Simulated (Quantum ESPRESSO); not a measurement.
# EuMoO3: parallel and opposed starts, part 2 of 3

Does EuMoO3 prefer parallel or opposed moments, or none?

Quantum ESPRESSO 7.5; PBE with U = 6 eV on Eu f and U = 2 eV on Mo d (atomic projectors); plane waves with SSSP 1.3 efficiency PBE potentials, no spin-orbit coupling.

So far, absolute magnetization (μB): step 2 (run 1 (ferro ++)) 8.94.

## (3) Start 2: ferri +−

pw.py

```python
from ase import Atoms
from ase.calculators.espresso import Espresso, EspressoProfile

atoms = Atoms(['Eu', 'Mo', 'O', 'O', 'O'],
    cell=[[4.100221, 0.0, 0.0],
         [0.0, 4.100221, 0.0],
         [0.0, 0.0, 4.100221]],
    scaled_positions=[[0.0, 0.0, 0.0],
         [0.5, 0.5, 0.5],
         [0.5, 0.5, 0.0],
         [0.5, 0.0, 0.5],
         [0.0, 0.5, 0.5]],
    pbc=True,
    magmoms=[7.0, -2.0, 0.0, 0.0, 0.0])
input_data = {
    'control': {'calculation': 'scf', 'prefix': 'pwscf', 'outdir': './tmp', 'disk_io': 'nowf'},
    'system': {'ecutwfc': 60.0, 'ecutrho': 440.0, 'nbnd': 36, 'occupations': 'smearing', 'smearing': 'fd', 'degauss': 0.00734986, 'nspin': 2},
    'electrons': {'conv_thr': 1e-08, 'electron_maxstep': 150, 'mixing_beta': 0.3},
}
atoms.calc = Espresso(
    profile=EspressoProfile(command='mpirun -n 2 pw.x -nk 2', pseudo_dir='pseudo'),
    pseudopotentials={'O': 'O.pbe-n-kjpaw_psl.0.1.UPF', 'Eu': 'Eu.paw.z_17.atompaw.wentzcovitch.v1.2.upf', 'Mo': 'Mo_ONCV_PBE-1.0.oncvpsp.upf'},
    input_data=input_data,
    kpts=(6, 6, 6),
    koffset=(0, 0, 0),
    additional_cards=['HUBBARD {atomic}', 'U Eu-4f 6.0000', 'U Mo-4d 2.0000'])
energy = atoms.get_potential_energy(force_consistent=True)
print(f'free energy: {energy:.6f} eV')
print('site moments (muB):', atoms.get_magnetic_moments().round(3))
```

espresso.pwi

```
&CONTROL
   calculation      = 'scf'
   outdir           = './tmp'
   prefix           = 'pwscf'
   disk_io          = 'nowf'
   pseudo_dir       = 'pseudo'
/
&SYSTEM
   nbnd             = 36
   ecutwfc          = 60.0
   ecutrho          = 440.0
   occupations      = 'smearing'
   degauss          = 0.00734986
   smearing         = 'fd'
   nspin            = 2
   starting_magnetization(1) = 7.0
   starting_magnetization(2) = -2.0
   starting_magnetization(3) = 0.0
   ntyp             = 3
   nat              = 5
   ibrav            = 0
/
&ELECTRONS
   electron_maxstep = 150
   conv_thr         = 1e-08
   mixing_beta      = 0.3
/
&IONS
/
&CELL
/
&FCP
/
&RISM
/
ATOMIC_SPECIES
Eu  151.964 Eu.paw.z_17.atompaw.wentzcovitch.v1.2.upf
Mo  95.95 Mo_ONCV_PBE-1.0.oncvpsp.upf
O  15.999 O.pbe-n-kjpaw_psl.0.1.UPF

K_POINTS automatic
6 6 6  0 0 0

CELL_PARAMETERS angstrom
4.10022100000000 0.00000000000000 0.00000000000000
0.00000000000000 4.10022100000000 0.00000000000000
0.00000000000000 0.00000000000000 4.10022100000000

ATOMIC_POSITIONS angstrom
Eu  0.0000000000 0.0000000000 0.0000000000  
Mo  2.0501105000 2.0501105000 2.0501105000  
O  2.0501105000 2.0501105000 0.0000000000  
O  2.0501105000 0.0000000000 2.0501105000  
O  0.0000000000 2.0501105000 2.0501105000  

HUBBARD {atomic}
U Eu-4f 6.0000
U Mo-4d 2.0000
```

On the command line:

```bash
$ OMP_NUM_THREADS=1 python3 pw.py > pw.log
```

The log of the run:

```text
[banner, memory and clock lines left out]
AssertionError: ((2, 0), 20)
(pw.x finished, but the reader of ASE stopped at the Hubbard occupations in its output; the numbers below come from pw.x itself.)

--- espresso.pwo ---
Program PWSCF v.7.5 starts

Warning: card &CELL ignored
Warning: card &FCP ignored
Warning: card &RISM ignored

     file Eu.paw.z_17.atompaw.wentzcovitch.v1.2.upf: wavefunction(s)  6S 0P 5D 0D 4F 0F renormalized
     file O.pbe-n-kjpaw_psl.0.1.UPF: wavefunction(s)  2P renormalized
     Message from routine setup:
     using ibrav=0 with symmetry is DISCOURAGED, use correct ibrav instead

     bravais-lattice index     =            0
     lattice parameter (alat)  =       7.7483  a.u.
     unit-cell volume          =     465.1772 (a.u.)^3
     number of atoms/cell      =            5
     number of atomic types    =            3
     number of electrons       =        49.00
     number of Kohn-Sham states=           36
     kinetic-energy cutoff     =      60.0000  Ry
     charge density cutoff     =     440.0000  Ry
     scf convergence threshold =      1.0E-08
     mixing beta               =       0.3000
     number of iterations used =            8  plain     mixing
     Exchange-correlation= SLA  PW   PBX  PBC
                           (   1   4   3   4   0   0   0)
     Hubbard projectors: atomic
     Hubbard parameters of DFT+U (Dudarev formulation) in eV:
     U(Eu-4f) =  6.0000
     U(Mo-4d) =  2.0000

     Internal variables: lda_plus_u =T, lda_plus_u_kind = 0

     Internal variables: orbital_resolved =F, hub_pot_fix =F, apply_U = F

     celldm(1)=   7.748295  celldm(2)=   0.000000  celldm(3)=   0.000000
     celldm(4)=   0.000000  celldm(5)=   0.000000  celldm(6)=   0.000000

     crystal axes: (cart. coord. in units of alat)
               a(1) = (   1.000000   0.000000   0.000000 )
               a(2) = (   0.000000   1.000000   0.000000 )
               a(3) = (   0.000000   0.000000   1.000000 )

     reciprocal axes: (cart. coord. in units 2 pi/alat)
               b(1) = (  1.000000  0.000000  0.000000 )
               b(2) = (  0.000000  1.000000  0.000000 )
               b(3) = (  0.000000  0.000000  1.000000 )

     PseudoPot. # 1 for Eu read from file:
     Eu.paw.z_17.atompaw.wentzcovitch.v1.2.upf
     Pseudo is Projector augmented-wave + core cor, Zval = 17.0

     PseudoPot. # 2 for Mo read from file:
     Mo_ONCV_PBE-1.0.oncvpsp.upf
     Pseudo is Norm-conserving, Zval = 14.0

     PseudoPot. # 3 for O  read from file:
     O.pbe-n-kjpaw_psl.0.1.UPF
     Pseudo is Projector augmented-wave + core cor, Zval =  6.0

     atomic species   valence    mass     pseudopotential
     Eu               17.00   151.96400     Eu( 1.00)
     Mo               14.00    95.95000     Mo( 1.00)
     O                 6.00    15.99900     O ( 1.00)

     Starting magnetic structure
     atomic species   magnetization
     Eu              0.412
     Mo             -0.143
     O               0.000

     48 Sym. Ops., with inversion, found

   Cartesian axes

     site n.     atom                  positions (alat units)
         1        Eu     tau(   1) = (   0.0000000   0.0000000   0.0000000  )
         2        Mo     tau(   2) = (   0.5000000   0.5000000   0.5000000  )
         3        O      tau(   3) = (   0.5000000   0.5000000   0.0000000  )
         4        O      tau(   4) = (   0.5000000   0.0000000   0.5000000  )
         5        O      tau(   5) = (   0.0000000   0.5000000   0.5000000  )

     number of k points=    20  Fermi-Dirac smearing, width (Ry)=  0.0073
                       cart. coord. in units 2pi/alat
        k(    1) = (   0.0000000   0.0000000   0.0000000), wk =   0.0046296
        k(    2) = (   0.0000000   0.0000000   0.1666667), wk =   0.0277778
        k(    3) = (   0.0000000   0.0000000   0.3333333), wk =   0.0277778
        k(    4) = (   0.0000000   0.0000000  -0.5000000), wk =   0.0138889
        k(    5) = (   0.0000000   0.1666667   0.1666667), wk =   0.0555556
        [... 15 further k-points ...]

     Dense  grid:    72599 G-vectors     FFT dimensions: (  54,  54,  54)

     Smooth grid:    29039 G-vectors     FFT dimensions: (  40,  40,  40)

     Generating pointlists ...
     new r_m :   0.2917 (alat units)  2.2600 (a.u.) for type    1
     new r_m :   0.2062 (alat units)  1.5981 (a.u.) for type    2
     new r_m :   0.2062 (alat units)  1.5981 (a.u.) for type    3

     Initial potential from superposition of free atoms

     starting charge      48.9943, renormalised to      49.0000

     STARTING HUBBARD OCCUPATIONS:

     =================== HUBBARD OCCUPATIONS ===================
     ------------------------ ATOM    1 ------------------------
     Tr[ns(  1)] (up, down, total) =   6.00000  0.00000  6.00000
     Atomic magnetic moment for atom   1 =   6.00000
     [... lines left out ...]
     ------------------------ ATOM    2 ------------------------
     Tr[ns(  2)] (up, down, total) =   0.00000  4.00000  4.00000
     Atomic magnetic moment for atom   2 =  -4.00000
     [... lines left out ...]
     Number of occupied Hubbard levels =   10.0000

     Atomic wfc used for Hubbard projectors are NOT orthogonalized

     Starting wfcs are   54 randomized atomic wfcs
     Checking if some PAW data can be deallocated...

     Self-consistent Calculation

     iteration #  1     ecut=    60.00 Ry     beta= 0.30
     Davidson diagonalization with overlap
     ethr =  1.00E-02,  avg # of iterations =  2.0

     =================== HUBBARD OCCUPATIONS ===================
     ------------------------ ATOM    1 ------------------------
     Tr[ns(  1)] (up, down, total) =   7.00093  0.01834  7.01926
     Atomic magnetic moment for atom   1 =   6.98259
     [... lines left out ...]
     ------------------------ ATOM    2 ------------------------
     Tr[ns(  2)] (up, down, total) =   1.38442  3.24939  4.63381
     Atomic magnetic moment for atom   2 =  -1.86498
     [... lines left out ...]
     Number of occupied Hubbard levels =   11.6531

     total energy              =    -904.46183915 Ry
     estimated scf accuracy    <       1.69876695 Ry

     total magnetization       =     5.02 Bohr mag/cell
     absolute magnetization    =     9.09 Bohr mag/cell

     iteration #  2     ecut=    60.00 Ry     beta= 0.30
     Davidson diagonalization with overlap
     ethr =  3.47E-03,  avg # of iterations =  2.5

     total energy              =    -904.82150466 Ry
     estimated scf accuracy    <       0.17597118 Ry

     total magnetization       =     5.28 Bohr mag/cell
     absolute magnetization    =     8.92 Bohr mag/cell

     [... further iterations left out ...]

     iteration # 14     ecut=    60.00 Ry     beta= 0.30
     Davidson diagonalization with overlap
     ethr =  7.54E-11,  avg # of iterations =  3.0

     total energy              =    -904.90134683 Ry
     estimated scf accuracy    <       0.00000001 Ry

     total magnetization       =     5.09 Bohr mag/cell
     absolute magnetization    =     8.91 Bohr mag/cell

     iteration # 15     ecut=    60.00 Ry     beta= 0.30
     Davidson diagonalization with overlap
     ethr =  3.03E-11,  avg # of iterations =  2.5

     Magnetic moment per site  (integrated on atomic sphere of radius R)
     atom   1 (R=0.292)  charge= 14.4855  magn=  6.8476
     atom   2 (R=0.206)  charge=  9.3349  magn= -1.0710
     atom   3 (R=0.206)  charge=  5.6001  magn= -0.0470
     atom   4 (R=0.206)  charge=  5.6001  magn= -0.0470
     atom   5 (R=0.206)  charge=  5.6001  magn= -0.0470

     End of self-consistent calculation

     =================== HUBBARD OCCUPATIONS ===================
     ------------------------ ATOM    1 ------------------------
     Tr[ns(  1)] (up, down, total) =   6.94773  0.01714  6.96488
     Atomic magnetic moment for atom   1 =   6.93059
     [... lines left out ...]
     ------------------------ ATOM    2 ------------------------
     Tr[ns(  2)] (up, down, total) =   2.02276  3.58134  5.60410
     Atomic magnetic moment for atom   2 =  -1.55858
     [... lines left out ...]
     Number of occupied Hubbard levels =   12.5690

     [... lines left out ...]
     the Fermi energy is    13.2894 ev

!    total energy              =    -904.90134683 Ry
     estimated scf accuracy    <          2.4E-10 Ry
     smearing contrib. (-TS)   =      -0.00460282 Ry
     internal energy E=F+TS    =    -904.89674401 Ry

     The total energy is F=E-TS. E is the sum of the following terms:
     one-electron contribution =    -119.79796010 Ry
     hartree contribution      =      94.18437941 Ry
     xc contribution           =     -59.37821178 Ry
     ewald contribution        =    -334.90164272 Ry
     Hubbard energy            =       0.16778589 Ry
     one-center paw contrib.   =    -485.17109472 Ry

     total magnetization       =     5.09 Bohr mag/cell
     absolute magnetization    =     8.91 Bohr mag/cell

     convergence has been achieved in  15 iterations
```

The job ended after 96 s (2 MPI ranks of Arm Neoverse V2, shared host; peak memory 1.1 GiB; 3.2 min of CPU time).

Spin moment in the atom's sphere by atom:

| atom | spin moment in the atom's sphere (μB) |
| --- | --- |
| Eu1 | 6.85 |
| Mo2 | -1.07 |
| O3 | -0.05 |
| O4 | -0.05 |
| O5 | -0.05 |

This step gave:

| Item | Value |
| --- | --- |
| smearing term TS | 0.06262 eV |
| magnetization | 5.089 μB |
| absolute magnetization | 8.908 μB |
| final state | ferrimagnetic |

## (4) Start 3: no spin polarisation

Changes to pw.py since step 3:

```diff
@@ -12,7 +12,6 @@
          [0.0, 0.5, 0.5]],
-    pbc=True,
-    magmoms=[7.0, -2.0, 0.0, 0.0, 0.0])
+    pbc=True)
 input_data = {
     'control': {'calculation': 'scf', 'prefix': 'pwscf', 'outdir': './tmp', 'disk_io': 'nowf'},
-    'system': {'ecutwfc': 60.0, 'ecutrho': 440.0, 'nbnd': 36, 'occupations': 'smearing', 'smearing': 'fd', 'degauss': 0.00734986, 'nspin': 2},
+    'system': {'ecutwfc': 60.0, 'ecutrho': 440.0, 'nbnd': 34, 'occupations': 'smearing', 'smearing': 'fd', 'degauss': 0.00734986},
     'electrons': {'conv_thr': 1e-08, 'electron_maxstep': 150, 'mixing_beta': 0.3},
@@ -28,2 +27 @@
 print(f'free energy: {energy:.6f} eV')
-print('site moments (muB):', atoms.get_magnetic_moments().round(3))
```

On the command line:

```bash
$ OMP_NUM_THREADS=1 python3 pw.py > pw.log
```

The log of the run:

```text
     [... lines left out ...]
AssertionError: ((2, 0), 20)
(pw.x finished, but the reader of ASE stopped at the Hubbard occupations in its output; the numbers below come from pw.x itself.)
--- espresso.pwo ---
Program PWSCF v.7.5 starts
     [... lines left out ...]
     number of atoms/cell      =            5
     [... lines left out ...]
     number of electrons       =        49.00
     number of Kohn-Sham states=           34
     kinetic-energy cutoff     =      60.0000  Ry
     charge density cutoff     =     440.0000  Ry
     scf convergence threshold =      1.0E-08
     [... lines left out ...]
     48 Sym. Ops., with inversion, found
     [... lines left out ...]
     number of k points=    20  Fermi-Dirac smearing, width (Ry)=  0.0073
     [... lines left out ...]
     iteration # 30     ecut=    60.00 Ry     beta= 0.30
     [... lines left out ...]
     Tr[ns(  1)] =   6.88857
     [... lines left out ...]
     Tr[ns(  2)] =   5.77729
     [... lines left out ...]
     the Fermi energy is    13.7344 ev
!    total energy              =    -904.17051684 Ry
     estimated scf accuracy    <          3.8E-09 Ry
     smearing contrib. (-TS)   =      -0.02530513 Ry
     [... lines left out ...]
     convergence has been achieved in  30 iterations
```

Run time: 88 s. Hardware: 2 MPI ranks; peak memory 0.97 GiB.

Numbers from this step:

| Quantity | Value |
| --- | --- |
| smearing term TS | 0.3443 eV |
| final state | non-magnetic (no spin polarisation) |

[end of part 2 of 3]

[Logs and program files are shortened in this print: banners, set-up blocks, solver, clock and traceback lines can be left out without a mark of their own.]

[Logs are printed without paths, hosts, clocks, repeated set-up lines and the standing remarks that a program may print on its own settings, such as how far it seeks lower states.]

[Hosts, paths, dates, database ids (printed as entryN), source tags and the programs' standing remarks are cut or masked in the printed files.]

[Where a cell is said to come from a database of computed structures, the database is the Materials Project.]
